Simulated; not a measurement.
# Decaying states in the gap of Cu2S, part 2 of 3

How good a tunnel barrier is Cu2S, and along which direction does it leak most?

PBE DFT, plane waves, PAW files (the session's first sound run).

So far, gap on the k-mesh (eV): step 2 (the bulk crystal and its band edges) 1.20; step 5 (band edges under strain, strain -0.03) 0.981.

**6. Complex bands under strain, strain -0.03**

This step: PBE DFT, plane waves, PAW files; complex bands by layer matching along the plane's normal.

The complex bands of the strained cell.

input.yaml reads:

```yaml
crystal:
  lattice:
    - [5.2702617424, 0.0, 0.0]
    - [2.1313658883, 4.8200558382, 0.0]
    - [0.0455148913, 0.0296400101, 5.627616]
  atoms:
    - { symbol: Cu, position: [0.5, 0.5, 0.5] }
    - { symbol: Cu, position: [0.0, 0.5, 0.5] }
    - { symbol: Cu, position: [0.5, 0.0, 0.5] }
    - { symbol: Cu, position: [0.5, 0.5, 0.0] }
    - { symbol: S, position: [0.682458, 0.682458, 0.755148] }
    - { symbol: S, position: [0.317542, 0.317542, 0.244852] }
kpoints:
  mp_grid: { grid: [5, 5, 4] }
scf:
  occupations: { method: fixed }
hamiltonian:
  xc: pbe
output:
  eigenvalues: true
  transmission:
    leads: [[0, 0]]
    kpoints: [[0.0, 0.0], [0.5, 0.0]]
    e_range: [-1.0, 1.98]
    de: 0.05
```

The run is started by

```bash
dft run input.yaml --threads 2 --pin off --max-ram 4096MiB --backend cpu --events-out ev --progress --plain --runs-dir out
```

Numbers of over 12 decimals in the logs are rounded to 6 here.

What it wrote:

```text
[...]
Crystal: 6 atoms, lattice volume = 142.958 Å³
Basis set: ecut = 420 eV, 2795 PW (Γ)
Bands: 53, of which v1, the nominal top of the filled ones, is band 44 counted from 1 (43 counted from 0)
Symmetry: 4 space group operations
[...]
k-points: 33 of 100
[...]
SCF iter   1: F=—  HF=-28305.183300 eV  |F-HF|=—  |Δ(HF+E_count)|=         —  Δρ=2.10e-3  dr2=5.61e-3  ethr=1.77e-3  ⟨swp⟩=4.0  Hψ=5875  notcnv=0  defer=221
[...]
SCF iter  10: F=-28305.183270 eV  HF=-28305.183270 eV  |F-HF|=1.10e-7  |Δ(HF+E_count)|=   8.48e-7  Δρ=7.20e-6  dr2=9.74e-8  ethr=1.14e-10  ⟨swp⟩=9.2  Hψ=7286  notcnv=0
SCF 1 converged in 10 iterations: F = -28305.183270 eV  dr2 = 9.74e-8
[...]
transmission: 7 of 14 steps passed
transmission: 14 of 14 steps passed
SCF converged after 10 iterations
Free energy (F): -28305.183270 eV
[...]
Internal energy: -28305.183270 eV  (E = F + TS)
E sigma→0 (E₀):  -28305.183270 eV
Fermi energy:    5.148121 eV
[...]
--- Band table (eV; the first three rows and the last of 33) ---
  k-point 0: bands = [... 40 lower, 3.9651, 4.4189, 4.9414, 5.1481, 6.1288, 7.3471, 7.8770, 9.1460, ... 5 higher]
  k-point 1: bands = [... 40 lower, 3.8217, 3.9639, 4.9951, 5.0961, 7.0912, 7.8856, 7.9096, 8.8602, ... 5 higher]
  k-point 2: bands = [... 40 lower, 3.8940, 3.9612, 5.0261, 5.0303, 7.9977, 8.0516, 8.4762, 8.9609, ... 5 higher]
  k-point 32: bands = [... 40 lower, 3.6769, 3.8409, 4.4531, 4.7919, 8.1999, 8.4574, 9.1553, 9.6962, ... 5 higher]
--- Transmission ---
  basis      : 223 plane waves across, 7 finite elements along
  points     : 2, as listed
[...]
crystal 0  : S2Cu4, at the sites [0, 0], period 5.6276 Å: whole cells are its period
[...]
channels       : 0.000000e0 a spin
[...]
slowest decay  : 0.1402 /Å at (0.0000, 0.0000)
```

Run time: 2.3 min. Hardware: 2 threads of Arm Neoverse N1, shared host; peak memory 0.64 GiB; 2.6 min of CPU time.

This step gave:

```
level to which the leads are filled                       : 0.4904 eV from the Fermi level
decay constant at the filling level, zone centre          : 0.1402 Å⁻¹
decay constant at the filling level, slowest listed point : 0.1402 Å⁻¹
```

K parallel (0, 0); values up to 1.5 1/Å, a degenerate pair printed once or twice; energies at which all values exceed this have no row. Table of Im kz of the slowest decaying states by energy, zero at the highest filled level on the SCF mesh:

| energy (eV) | decay 1 (Å⁻¹) | decay 2 (Å⁻¹) | decay 3 (Å⁻¹) | decay 4 (Å⁻¹) |
| --- | --- | --- | --- | --- |
| -1.000 | 0.237 | 0.243 | 0.414 | 0.595 |
| -0.800 | 0.288 | 0.297 | 0.387 | 0.687 |
| -0.600 | 0.0940 | 0.311 | 0.333 | 0.349 |
| -0.400 | 0.140 | 0.282 | 0.305 | 0.351 |
| -0.200 | 0.130 | 0.222 | 0.331 | 0.767 |
| 0.000 | 0.0056 | 0.158 | 0.358 | 0.679 |
| 0.200 | 0.158 | 0.456 | 0.499 | 0.626 |
| 0.400 | 0.149 | 0.586 | 0.598 | 0.605 |
| 0.600 | 0.129 | 0.541 | 0.556 | 0.603 |
| 0.800 | 0.0943 | 0.465 | 0.528 | 0.616 |
| 1.000 | 0.412 | 0.521 | 0.656 | 0.861 |
| 1.200 | 0.369 | 0.514 | 0.682 | 0.967 |
| 1.400 | 0.326 | 0.506 | 0.628 | 0.952 |
| 1.600 | 0.282 | 0.497 | 0.584 | 0.887 |
| 1.800 | 0.230 | 0.484 | 0.542 | 0.830 |

K parallel (0, 0). The Re kz of states that move upwards, channel 1 by energy, zero at the highest filled level on the SCF mesh:

| energy (eV) | Re kz of states that move upwards, channel 1 (Å⁻¹) |
| --- | --- |
| -1.00 | -0.160 |
| -0.85 | -0.100 |
| -0.70 | - |
| -0.60 | - |
| -0.45 | - |
| -0.30 | - |
| -0.15 | 0.292 |
| 0.00 | - |
| 0.10 | - |
| 0.25 | - |
| 0.40 | - |
| 0.55 | - |
| 0.70 | - |
| 0.85 | - |
| 0.95 | - |
| 1.10 | 0.0826 |
| 1.25 | 0.128 |
| 1.40 | 0.165 |
| 1.55 | 0.199 |
| 1.65 | 0.220 |
| 1.80 | 0.250 |
| 1.95 | 0.281 |

K parallel (0.5, 0); values up to 1.5 1/Å, a degenerate pair printed once or twice; energies at which all values exceed this have no row. The Im kz of the slowest decaying states by energy, zero at the highest filled level on the SCF mesh:

| energy (eV) | decay 1 (Å⁻¹) | decay 2 (Å⁻¹) | decay 3 (Å⁻¹) | decay 4 (Å⁻¹) |
| --- | --- | --- | --- | --- |
| -1.000 | 0.0560 | 0.0877 | 0.664 | 0.887 |
| -0.800 | 0.220 | 0.738 | 0.944 | 0.984 |
| -0.600 | 0.246 | 0.257 | 0.820 | 0.960 |
| -0.400 | 0.192 | 0.313 | 0.800 | 1.06 |
| -0.200 | 0.149 | 0.425 | 0.536 | 0.823 |
| 0.000 | 0.197 | 0.387 | 0.642 | 0.873 |
| 0.200 | 0.215 | 0.385 | 0.679 | 0.910 |
| 0.400 | 0.221 | 0.385 | 0.698 | 0.940 |
| 0.600 | 0.218 | 0.383 | 0.708 | 0.962 |
| 0.800 | 0.209 | 0.379 | 0.711 | 0.975 |
| 1.000 | 0.192 | 0.372 | 0.709 | 0.979 |
| 1.200 | 0.165 | 0.362 | 0.704 | 0.975 |
| 1.400 | 0.123 | 0.347 | 0.697 | 0.966 |
| 1.600 | 0.0158 | 0.329 | 0.687 | 0.955 |
| 1.800 | 0.304 | 0.676 | 0.952 | 1.00 |

At the listed wavevectors the last open channel is at -0.05 eV and the next at +1.00 eV on the grid. At +0.50 eV, the grid energy nearest the filling level (the middle of the gap on the SCF mesh), the slowest state at the listed wavevectors decays with κ = 0.140 Å⁻¹, its amplitude falling by e over 7.1 Å; the first such run, plane (001), gave 0.158 Å⁻¹.

**7. Band edges under strain, strain 0.03**

This step: PBE DFT, plane waves, PAW files.

The edges again under strain +0.03, with the ions at fixed fractions.

input.yaml reads:

```yaml
crystal:
  lattice:
    - [5.596257314, 0.0, 0.0]
    - [2.2632029535, 5.118203622, 0.0]
    - [0.0483302453, 0.0314734127, 5.627616]
  atoms:
    - { symbol: Cu, position: [0.5, 0.5, 0.5] }
    - { symbol: Cu, position: [0.0, 0.5, 0.5] }
    - { symbol: Cu, position: [0.5, 0.0, 0.5] }
    - { symbol: Cu, position: [0.5, 0.5, 0.0] }
    - { symbol: S, position: [0.682458, 0.682458, 0.755148] }
    - { symbol: S, position: [0.317542, 0.317542, 0.244852] }
kpoints:
  mp_grid: { grid: [5, 5, 4] }
  band_path: { path: [VBM, CBM], npoints: 30 }
scf:
  occupations: { method: fixed }
hamiltonian:
  xc: pbe
output:
  eigenvalues: true
```

What it wrote:

```text
[...]
Crystal: 6 atoms, lattice volume = 161.191 Å³
Basis set: ecut = 420 eV, 3153 PW (Γ)
Bands: 53, of which v1, the nominal top of the filled ones, is band 44 counted from 1 (43 counted from 0)
Symmetry: 4 space group operations
[...]
k-points: 33 of 100
[...]
SCF iter   1: F=—  HF=-28305.214269 eV  |F-HF|=—  |Δ(HF+E_count)|=         —  Δρ=2.45e-3  dr2=7.43e-3  ethr=1.77e-3  ⟨swp⟩=4.5  Hψ=5878  notcnv=0  defer=219
[...]
SCF iter  12: F=-28305.214690 eV  HF=-28305.214690 eV  |F-HF|=4.71e-8  |Δ(HF+E_count)|=   7.91e-9  Δρ=7.17e-6  dr2=5.69e-8  ethr=1.14e-10  ⟨swp⟩=1.2  Hψ=4890  notcnv=0
SCF 1 converged in 12 iterations: F = -28305.214690 eV  dr2 = 5.69e-8
[...]
SCF converged after 12 iterations
Free energy (F): -28305.214690 eV
[...]
Internal energy: -28305.214690 eV  (E = F + TS)
E sigma→0 (E₀):  -28305.214690 eV
Fermi energy:    3.856169 eV
[...]
--- Band table (eV; the first three rows and the last of 33) ---
  k-point 0: bands = [... 40 lower, 2.8986, 3.3949, 3.6730, 3.8562, 5.2628, 5.8920, 6.7609, 7.9724, ... 5 higher]
  k-point 1: bands = [... 40 lower, 2.8576, 2.8975, 3.7266, 3.8251, 5.9766, 6.6049, 6.7908, 7.5926, ... 5 higher]
  k-point 2: bands = [... 40 lower, 2.8224, 2.8958, 3.7839, 3.7871, 6.6630, 6.9776, 7.4691, 7.5210, ... 5 higher]
  k-point 32: bands = [... 40 lower, 2.6857, 2.8082, 3.3370, 3.6128, 6.9706, 7.0400, 7.8457, 8.2288, ... 5 higher]
```

Wall time 75 s (2 threads); peak memory 0.52 GiB; 2.1 min of CPU time.

Numbers from this step:

```yaml
free_energy: -28305.2147 eV
fermi_energy: 3.856 eV
gap_on_the_k_mesh: 1.407 eV
gap_on_path: 1.407 eV, by band count; negative where bands overlap
direct_gap_on_path: 1.407 eV
```

Levels at VBM (eV): -5.72, -4.79, -4.73, -3.32, -2.71, -2.65, -2.63, -2.44, -2.27, -2.16, -1.95, -1.88, -1.75, -1.66, -1.49, -1.43, -1.40, -1.38, -1.24, -1.23, -1.19, -1.18, -0.96, -0.46, -0.18, 0.00, 1.41, 2.04, 2.90, 4.12, 5.45, 5.50, 6.19, 6.48, 7.11.

The searched edges give 1.41 eV, as on the mesh.

Between step 5 and this run (strain 0.03) the value for the gap on the k-mesh moves from 0.981 eV to 1.41 eV. That is +71 meV per 1 % of strain between these two points.

**8. Complex bands under strain, strain 0.03**

This step: PBE DFT, plane waves, PAW files; complex bands by layer matching along the plane's normal.

The complex bands of the strained cell.

input.yaml: that of step 7 with these lines changed.

```diff
@@ -14,3 +14,2 @@
   mp_grid: { grid: [5, 5, 4] }
-  band_path: { path: [VBM, CBM], npoints: 30 }
 scf:
@@ -21 +20,6 @@
   eigenvalues: true
+  transmission:
+    leads: [[0, 0]]
+    kpoints: [[0.0, 0.0], [0.5, 0.0]]
+    e_range: [-1.0, 2.41]
+    de: 0.06
```

What it wrote:

```text
[...]
Crystal: 6 atoms, lattice volume = 161.191 Å³
Basis set: ecut = 420 eV, 3153 PW (Γ)
Bands: 53, of which v1, the nominal top of the filled ones, is band 44 counted from 1 (43 counted from 0)
Symmetry: 4 space group operations
[...]
k-points: 33 of 100
[...]
SCF iter   1: F=—  HF=-28305.214269 eV  |F-HF|=—  |Δ(HF+E_count)|=         —  Δρ=2.45e-3  dr2=7.43e-3  ethr=1.77e-3  ⟨swp⟩=4.5  Hψ=5878  notcnv=0  defer=219
[...]
SCF iter  12: F=-28305.214690 eV  HF=-28305.214690 eV  |F-HF|=4.71e-8  |Δ(HF+E_count)|=   7.91e-9  Δρ=7.17e-6  dr2=5.69e-8  ethr=1.14e-10  ⟨swp⟩=1.2  Hψ=4890  notcnv=0
SCF 1 converged in 12 iterations: F = -28305.214690 eV  dr2 = 5.69e-8
[...]
transmission: 7 of 14 steps passed
transmission: 14 of 14 steps passed
SCF converged after 12 iterations
Free energy (F): -28305.214690 eV
[...]
Internal energy: -28305.214690 eV  (E = F + TS)
E sigma→0 (E₀):  -28305.214690 eV
Fermi energy:    3.856169 eV
[...]
--- Band table (eV; the first three rows and the last of 33) ---
  k-point 0: bands = [... 40 lower, 2.8986, 3.3949, 3.6730, 3.8562, 5.2628, 5.8920, 6.7609, 7.9724, ... 5 higher]
  k-point 1: bands = [... 40 lower, 2.8576, 2.8975, 3.7266, 3.8251, 5.9766, 6.6049, 6.7908, 7.5926, ... 5 higher]
  k-point 2: bands = [... 40 lower, 2.8224, 2.8958, 3.7839, 3.7871, 6.6630, 6.9776, 7.4691, 7.5210, ... 5 higher]
  k-point 32: bands = [... 40 lower, 2.6857, 2.8082, 3.3370, 3.6128, 6.9706, 7.0400, 7.8457, 8.2288, ... 5 higher]
--- Transmission ---
  basis      : 253 plane waves across, 7 finite elements along
  points     : 2, as listed
[...]
crystal 0  : S2Cu4, at the sites [0, 0], period 5.6276 Å: whole cells are its period
[...]
channels       : 0.000000e0 a spin
[...]
slowest decay  : 0.1764 /Å at (0.0000, 0.0000)
```

Elapsed: 3 min, on 2 threads; peak memory 0.75 GiB.

This step gave:

| Property | Result |
| --- | --- |
| level to which the leads are filled | 0.7033 eV from the Fermi level |
| decay constant at the filling level, zone centre | 0.1764 Å⁻¹ |
| decay constant at the filling level, slowest listed point | 0.1764 Å⁻¹ |

K parallel (0, 0); values up to 1.5 1/Å, a degenerate pair printed once or twice; energies at which all values exceed this have no row. The Im kz of the slowest decaying states by energy, zero at the highest filled level on the SCF mesh:

| energy (eV) | decay 1 (Å⁻¹) | decay 2 (Å⁻¹) | decay 3 (Å⁻¹) | decay 4 (Å⁻¹) |
| --- | --- | --- | --- | --- |
| -1.00 | 0.111 | 0.159 | 0.428 | 0.431 |
| -0.88 | 0.222 | 0.234 | 0.403 | 0.495 |
| -0.76 | 0.279 | 0.283 | 0.381 | 0.575 |
| -0.58 | 0.323 | 0.341 | 0.346 | 0.665 |
| -0.46 | 0.0115 | 0.302 | 0.339 | 0.380 |
| -0.34 | 0.116 | 0.234 | 0.342 | 0.41 |
| -0.22 | 0.124 | 0.319 | 0.442 | 0.749 |
| -0.04 | 0.148 | 0.193 | 0.545 | 0.662 |
| 0.02 | 0.158 | 0.204 | 0.311 | 0.626 |
| 0.08 | 0.165 | 0.371 | 0.381 | 0.617 |
| 0.20 | 0.175 | 0.423 | 0.550 | 0.596 |
| 0.32 | 0.180 | 0.447 | 0.591 | 0.653 |
| 0.50 | 0.182 | 0.468 | 0.494 | 0.600 |
| 0.62 | 0.179 | 0.449 | 0.477 | 0.614 |
| 0.74 | 0.173 | 0.416 | 0.484 | 0.643 |
| 0.86 | 0.164 | 0.387 | 0.490 | 0.690 |
| 1.04 | 0.143 | 0.348 | 0.496 | 0.653 |
| 1.16 | 0.122 | 0.322 | 0.498 | 0.632 |
| 1.28 | 0.0909 | 0.296 | 0.499 | 0.613 |
| 1.40 | 0.0216 | 0.269 | 0.499 | 0.595 |
| 1.58 | 0.225 | 0.497 | 0.568 | 0.726 |
| 1.70 | 0.191 | 0.494 | 0.549 | 0.699 |
| 1.82 | 0.152 | 0.490 | 0.530 | 0.672 |
| 1.94 | 0.101 | 0.485 | 0.510 | 0.646 |
| 2.12 | 0.475 | 0.478 | 0.608 | 1.04 |
| 2.24 | 0.454 | 0.466 | 0.582 | 1.04 |
| 2.36 | 0.427 | 0.454 | 0.558 | 1.04 |

K parallel (0, 0). Re kz of states that move upwards against energy, zero at the highest filled level on the SCF mesh:

| energy (eV) | channel 1 (Å⁻¹) | channel 2 (Å⁻¹) |
| --- | --- | --- |
| -1.00 | -0.280 | - |
| -0.82 | -0.212 | - |
| -0.70 | -0.166 | - |
| -0.52 | -0.0781 | - |
| -0.34 | - | - |
| -0.22 | - | - |
| -0.04 | -0.325 | - |
| 0.02 | - | - |
| 0.14 | - | - |
| 0.26 | - | - |
| 0.44 | - | - |
| 0.62 | - | - |
| 0.74 | - | - |
| 0.92 | - | - |
| 1.10 | - | - |
| 1.22 | - | - |
| 1.40 | - | - |
| 1.58 | 0.117 | - |
| 1.70 | 0.158 | - |
| 1.88 | 0.212 | - |
| 2.06 | 0.0505 | 0.262 |
| 2.18 | 0.123 | 0.296 |
| 2.36 | 0.185 | 0.346 |

K parallel (0.5, 0); values up to 1.5 1/Å, a degenerate pair printed once or twice; energies at which all values exceed this have no row. Im kz of the slowest decaying states against energy, zero at the highest filled level on the SCF mesh:

| energy (eV) | decay 1 (Å⁻¹) | decay 2 (Å⁻¹) | decay 3 (Å⁻¹) | decay 4 (Å⁻¹) |
| --- | --- | --- | --- | --- |
| -1.000 | 0.201 | 0.457 | 0.771 | 0.821 |
| -0.820 | 0.143 | 0.580 | 0.856 | 0.892 |
| -0.580 | 0.0819 | 0.238 | 0.688 | 0.911 |
| -0.400 | 0.256 | 0.306 | 0.764 | 0.967 |
| -0.220 | 0.406 | 0.460 | 0.746 | 0.997 |
| 0.020 | 0.166 | 0.399 | 0.564 | 0.628 |
| 0.200 | 0.199 | 0.401 | 0.636 | 0.851 |
| 0.380 | 0.216 | 0.405 | 0.656 | 0.879 |
| 0.620 | 0.226 | 0.407 | 0.668 | 0.905 |
| 0.800 | 0.225 | 0.405 | 0.671 | 0.914 |
| 0.980 | 0.219 | 0.401 | 0.670 | 0.916 |
| 1.220 | 0.201 | 0.391 | 0.665 | 0.908 |
| 1.400 | 0.180 | 0.380 | 0.658 | 0.898 |
| 1.580 | 0.150 | 0.365 | 0.649 | 0.873 |
| 1.820 | 0.0741 | 0.337 | 0.635 | 0.805 |
| 2.000 | 0.308 | 0.623 | 0.765 | 0.830 |
| 2.180 | 0.266 | 0.610 | 0.730 | 0.806 |

At the listed wavevectors the last open channel is at -0.04 eV and the next at +1.46 eV on the grid. At +0.68 eV, the grid energy nearest the filling level (the middle of the gap on the SCF mesh), the slowest state at the listed wavevectors decays with κ = 0.176 Å⁻¹, its amplitude falling by e over 5.7 Å; the first such run, plane (001), gave 0.158 Å⁻¹.

(Continued in part 3 of 3.)

[Logs are printed without paths, hosts, clocks, repeated set-up lines and the standing remarks that a program may print on its own settings, such as how far it seeks lower states.]

[Hosts, paths, dates, database ids (printed as entryN), source tags and the programs' standing remarks are cut or masked in the printed files.]
